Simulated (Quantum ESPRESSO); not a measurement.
# Magnetic state of SrCu2As2 from several starts

Aim: find out which collinear order of SrCu2As2 costs least.

Main program and level: Quantum ESPRESSO 7.5; PBEsol; plane waves with GBRV 1.5 PBEsol potentials, no spin-orbit coupling.

## 1. The structure

The structure is tetragonal, space group I4/mmm (No. 139). Conventional cell: a = 4.186 Å, b = 4.186 Å, c = 10.822 Å, α = 90.00°, β = 90.00°, γ = 90.00°. Nearest to Sr lie 8 As at 3.28 Å and 8 Cu at 3.42 Å. Nearest to Cu lie 4 As at 2.46 Å and 4 Cu at 2.96 Å and 4 Sr at 3.42 Å. Nearest to As lie 4 Cu at 2.46 Å and 1 As at 2.81 Å and 4 Sr at 3.28 Å. Farther neighbours are not listed.

As a file:

```cif
data_structure
_symmetry_space_group_name_H-M 'P 1'
_symmetry_Int_Tables_number 1
_cell_length_a 6.1675
_cell_length_b 6.1675
_cell_length_c 6.1675
_cell_angle_alpha 140.329
_cell_angle_beta 140.329
_cell_angle_gamma 57.355
_cell_volume 94.79
loop_
_atom_site_label
_atom_site_type_symbol
_atom_site_fract_x
_atom_site_fract_y
_atom_site_fract_z
_atom_site_occupancy
Sr1 Sr 0.00000 0.00000 0.00000 1
Cu2 Cu 0.25000 0.75000 0.50000 1
Cu3 Cu 0.75000 0.25000 0.50000 1
As4 As 0.62973 0.62973 0.00000 1
As5 As 0.37027 0.37027 0.00000 1
```

The cell comes from Materials Project 2023-11-01, a database of computed structures, and need not be the stable phase.

## 2. Run 1, typed as ferro ++

The signs are those of the starting moments on the seeded atoms, the atoms that are given a moment.

pw.in reads:

```
&CONTROL
  calculation = 'scf'
  prefix = 'pwscf'
  outdir = './tmp'
  pseudo_dir = './pseudo'
  disk_io = 'nowf'
/
&SYSTEM
  ibrav = 0
  celldm(1) = 8
  nat = 5
  ntyp = 3
  ecutwfc = 40
  ecutrho = 280
  nbnd = 39
  occupations = 'smearing'
  smearing = 'fd'
  degauss = 0.00734986
  nspin = 2
  starting_magnetization(1) = 0
  starting_magnetization(2) = 0.0263
  starting_magnetization(3) = 0
/
&ELECTRONS
  conv_thr = 1d-08
  electron_maxstep = 150
  mixing_beta = 0.3
/
ATOMIC_SPECIES
Sr     87.6200 sr_pbesol_v1.uspp.F.UPF
Cu     63.5460 cu_pbesol_v1.2.uspp.F.UPF
As     74.9216 as_pbesol_v1.uspp.F.UPF
CELL_PARAMETERS alat
  -0.4943455160391    0.4943455160391    1.2781470177227
   0.4943455160391   -0.4943455160391    1.2781470177227
   0.4943455160391    0.4943455160391   -1.2781470177227
ATOMIC_POSITIONS crystal
Sr      0.0000000000    0.0000000000    0.0000000000
Cu      0.2500000000    0.7500000000    0.5000000000
Cu      0.7500000000    0.2500000000    0.5000000000
As      0.6297314300    0.6297314300    0.0000000000
As      0.3702685700    0.3702685700    0.0000000000
K_POINTS automatic
8 8 8 0 0 0
```

Launch:

```console
> OMP_NUM_THREADS=1 mpirun -n 4 pw.x -nk 4 -in pw.in > pw.out
```

Log:

```text
Program PWSCF v.7.5 starts

     Message from routine setup:
     using ibrav=0 with symmetry is DISCOURAGED, use correct ibrav instead

     K-points division:     npool     =       4
     Subspace diagonalization in iterative solution of the eigenvalue problem:

     G-vector sticks info
     --------------------
     sticks:   dense  smooth     PW     G-vecs:    dense   smooth      PW
     Sum        2539    1459    513                50471    21921    4545

     Using Slab Decomposition

     bravais-lattice index     =            0
     lattice parameter (alat)  =       8.0000  a.u.
     unit-cell volume          =     639.6935 (a.u.)^3
     number of atoms/cell      =            5
     number of atomic types    =            3
     number of electrons       =        58.00
     number of Kohn-Sham states=           39
     kinetic-energy cutoff     =      40.0000  Ry
     charge density cutoff     =     280.0000  Ry
     scf convergence threshold =      1.0E-08
     mixing beta               =       0.3000
     number of iterations used =            8  plain     mixing
     Exchange-correlation= SLA  PW   PSX  PSC
                           (   1   4  10   8   0   0   0)

     celldm(1)=   8.000000  celldm(2)=   0.000000  celldm(3)=   0.000000
     celldm(4)=   0.000000  celldm(5)=   0.000000  celldm(6)=   0.000000

     crystal axes: (cart. coord. in units of alat)
               a(1) = (  -0.494346   0.494346   1.278147 )
               a(2) = (   0.494346  -0.494346   1.278147 )
               a(3) = (   0.494346   0.494346  -1.278147 )

     reciprocal axes: (cart. coord. in units 2 pi/alat)
               b(1) = (  0.000000  1.011438  0.391191 )
               b(2) = (  1.011438  0.000000  0.391191 )
               b(3) = (  1.011438  1.011438  0.000000 )

     PseudoPot. # 1 for Sr read from file:
     sr_pbesol_v1.uspp.F.UPF
     Pseudo is Ultrasoft + core correction, Zval = 10.0
     Generated by new atomic code, or converted to UPF format
     Using radial grid of  883 points,  6 beta functions with:
                l(1) =   0
                l(2) =   0
                l(3) =   1
                l(4) =   1
                l(5) =   2
                l(6) =   2
     Q(r) pseudized with  6 coefficients,  rinner =    1.400   1.400   1.400
                                                       1.400   1.400

     PseudoPot. # 2 for Cu read from file:
     cu_pbesol_v1.2.uspp.F.UPF
     Pseudo is Ultrasoft + core correction, Zval = 19.0
     Generated by new atomic code, or converted to UPF format
     Using radial grid of  867 points,  6 beta functions with:
                l(1) =   0
                l(2) =   0
                l(3) =   1
                l(4) =   1
                l(5) =   2
                l(6) =   2
     Q(r) pseudized with  8 coefficients,  rinner =    1.150   1.150   1.150
                                                       1.150   1.150

     PseudoPot. # 3 for As read from file:
     as_pbesol_v1.uspp.F.UPF
     Pseudo is Ultrasoft + core correction, Zval =  5.0
     Generated by new atomic code, or converted to UPF format
     Using radial grid of  875 points,  6 beta functions with:
                l(1) =   0
                l(2) =   0
                l(3) =   1
                l(4) =   1
                l(5) =   2
                l(6) =   2
     Q(r) pseudized with  8 coefficients,  rinner =    1.300   1.300   1.300
                                                       1.300   1.300

     atomic species   valence    mass     pseudopotential
     Sr               10.00    87.62000     Sr( 1.00)
     Cu               19.00    63.54600     Cu( 1.00)
     As                5.00    74.92160     As( 1.00)

     Starting magnetic structure
     atomic species   magnetization
     Sr              0.000
     Cu              0.026
     As              0.000

     16 Sym. Ops., with inversion, found

   Cartesian axes

     site n.     atom                  positions (alat units)
         1        Sr     tau(   1) = (   0.0000000   0.0000000   0.0000000  )
         2        Cu     tau(   2) = (   0.4943455  -0.0000000   0.6390735  )
         3        Cu     tau(   3) = (  -0.0000000   0.4943455   0.6390735  )
         4        As     tau(   4) = (  -0.0000000  -0.0000000   1.6097787  )
         5        As     tau(   5) = (  -0.0000000  -0.0000000   0.9465153  )

     number of k points=    59  Fermi-Dirac smearing, width (Ry)=  0.0073
                       cart. coord. in units 2pi/alat
        k(    1) = (   0.0000000   0.0000000   0.0000000), wk =   0.0019531
        k(    2) = (   0.1264298   0.1264298   0.0000000), wk =   0.0078125
        k(    3) = (   0.2528596   0.2528596   0.0000000), wk =   0.0078125
        k(    4) = (   0.3792894   0.3792894   0.0000000), wk =   0.0078125
        k(    5) = (  -0.5057192  -0.5057192   0.0000000), wk =   0.0039062
        [... 54 further k-points ...]

     Dense  grid:    50471 G-vectors     FFT dimensions: (  64,  64,  64)

     Smooth grid:    21921 G-vectors     FFT dimensions: (  48,  48,  48)

     Generating pointlists ...
     new r_m :   0.3192 (alat units)  2.5535 (a.u.) for type    1
     new r_m :   0.2401 (alat units)  1.9211 (a.u.) for type    2
     new r_m :   0.2401 (alat units)  1.9211 (a.u.) for type    3

     Initial potential from superposition of free atoms

     starting charge      55.9688, renormalised to      58.0000

     negative rho (up, down):  3.312E-02 3.312E-02
     Starting wfcs are   47 randomized atomic wfcs

     Self-consistent Calculation

     iteration #  1     ecut=    40.00 Ry     beta= 0.30
     Davidson diagonalization with overlap
     ethr =  1.00E-02,  avg # of iterations =  3.5

     negative rho (up, down):  3.252E-02 3.253E-02

     total energy              =    -956.62479681 Ry
     estimated scf accuracy    <       2.39635141 Ry

     total magnetization       =     0.32 Bohr mag/cell
     absolute magnetization    =     0.42 Bohr mag/cell

     iteration #  2     ecut=    40.00 Ry     beta= 0.30
     Davidson diagonalization with overlap
     ethr =  4.13E-03,  avg # of iterations =  3.0

     negative rho (up, down):  3.238E-02 3.238E-02

     total energy              =    -957.16458207 Ry
     estimated scf accuracy    <       1.00989881 Ry

     total magnetization       =     0.04 Bohr mag/cell
     absolute magnetization    =     0.11 Bohr mag/cell

     iteration #  3     ecut=    40.00 Ry     beta= 0.30
     Davidson diagonalization with overlap
     ethr =  1.74E-03,  avg # of iterations =  1.4

     negative rho (up, down):  3.238E-02 3.238E-02

     total energy              =    -957.21772067 Ry
     estimated scf accuracy    <       0.08619888 Ry

     total magnetization       =     0.07 Bohr mag/cell
     absolute magnetization    =     0.14 Bohr mag/cell

     [... further iterations left out ...]

     iteration # 12     ecut=    40.00 Ry     beta= 0.30
     Davidson diagonalization with overlap
     ethr =  1.05E-08,  avg # of iterations =  2.5

     negative rho (up, down):  3.287E-02 3.287E-02

     total energy              =    -957.23941684 Ry
     estimated scf accuracy    <       0.00000007 Ry

     total magnetization       =     0.00 Bohr mag/cell
     absolute magnetization    =     0.00 Bohr mag/cell

     iteration # 13     ecut=    40.00 Ry     beta= 0.30
     Davidson diagonalization with overlap
     ethr =  1.27E-10,  avg # of iterations =  9.4

     negative rho (up, down):  3.287E-02 3.287E-02

     total energy              =    -957.23941714 Ry
     estimated scf accuracy    <       0.00000042 Ry

     total magnetization       =     0.00 Bohr mag/cell
     absolute magnetization    =     0.00 Bohr mag/cell

     iteration # 14     ecut=    40.00 Ry     beta= 0.30
     Davidson diagonalization with overlap
     ethr =  1.27E-10,  avg # of iterations =  2.7

     negative rho (up, down):  3.287E-02 3.287E-02

     total energy              =    -957.23941717 Ry
     estimated scf accuracy    <       0.00000004 Ry

     total magnetization       =    -0.00 Bohr mag/cell
     absolute magnetization    =     0.00 Bohr mag/cell

     iteration # 15     ecut=    40.00 Ry     beta= 0.30
     Davidson diagonalization with overlap
     ethr =  6.75E-11,  avg # of iterations =  1.9

     negative rho (up, down):  3.287E-02 3.287E-02

     Magnetic moment per site  (integrated on atomic sphere of radius R)
     atom   1 (R=0.319)  charge=  8.2842  magn= -0.0000
     atom   2 (R=0.240)  charge= 17.5995  magn=  0.0000
     atom   3 (R=0.240)  charge= 17.5995  magn=  0.0000
     atom   4 (R=0.240)  charge=  2.7223  magn=  0.0000
     atom   5 (R=0.240)  charge=  2.7223  magn=  0.0000

     End of self-consistent calculation

     Number of k-points >= 100: set verbosity='high' to print the bands.

     the Fermi energy is    10.6495 ev

!    total energy              =    -957.23941718 Ry
     estimated scf accuracy    <          2.6E-09 Ry
     smearing contrib. (-TS)   =      -0.00460468 Ry
     internal energy E=F+TS    =    -957.23481249 Ry

     The total energy is F=E-TS. E is the sum of the following terms:
     one-electron contribution =    -818.71215540 Ry
     hartree contribution      =     434.09730183 Ry
     xc contribution           =    -157.65360512 Ry
     ewald contribution        =    -414.96635381 Ry

     total magnetization       =     0.00 Bohr mag/cell
     absolute magnetization    =     0.00 Bohr mag/cell

     convergence has been achieved in  15 iterations

=------------------------------------------------------------------------------=
   JOB DONE.
=------------------------------------------------------------------------------=
```

Run time: 2.6 min. Hardware: 4 MPI ranks of Intel Xeon Platinum 8259CL at 2.50GHz (Skylake/Cascade Lake), shared host; peak memory 0.76 GiB.

The spin moment in the atom's sphere vanishes on all atoms.

Numbers from this step:

* smearing term TS: 0.06265 eV
* magnetization: 0 μB
* absolute magnetization: 0 μB
* final state: non-magnetic

Valence density in the ac plane of the conventional cell at fractional y = 0.000, with atoms of Sr and Cu and As within 0.2 Å of it. It is the smooth field of the valence electrons, not physical close to the nuclei.

Ten steps, logarithmic in the rise over the least value, from '_' (-1 e/Å³) to '@' (53 e/Å³), each cell a mean:
```
--==--::::..........::--==--
----::::............::::::--
::::::..................::::
........::::::::::::::......
......::::--++++==::::::....
::::::::::++@@@@##==::::::::
::::::::::==##%%**--::::::::
::::::::::::------::::::::::
--::::::::::::::::::::::::::
::::::::::::......::::::::::
::::::::::..........::::::::
::::::::..............::::::
::::::::............::::::::
::::::::::........::::::::::
--::::::::::::..::::::::::::
--::::::::::::::::::::::::::
::::::::::--++++==::::::::::
::::::::::++@@@@##==::::::::
....::::::==##%%**--::::::..
......::::::------::::......
..........::::::::::........
::::::................::::::
==----::............::::--==
__----::::..........::--==::
```
Columns run along a (4.2 Å), rows up along c (10.8 Å), edges of the conventional cell, whose origin can differ from the input's. Atoms in or near the plane, at fractional coordinates: Sr at (0.00, 0.00), Cu at (0.50, 0.25), Cu at (0.50, 0.75), As at (0.00, 0.63), As at (0.00, 0.37).

(Continued in part 2 of 2.)

[Logs and program files are shortened in this print: banners, set-up blocks, solver, clock and traceback lines can be left out without a mark of their own.]

[Logs are printed without paths, hosts, clocks, repeated set-up lines and the standing remarks that a program may print on its own settings, such as how far it seeks lower states.]

[Hosts, paths, dates, database ids (printed as entryN), source tags and the programs' standing remarks are cut or masked in the printed files.]

[Where a cell is said to come from a database of computed structures, the database is the Materials Project.]
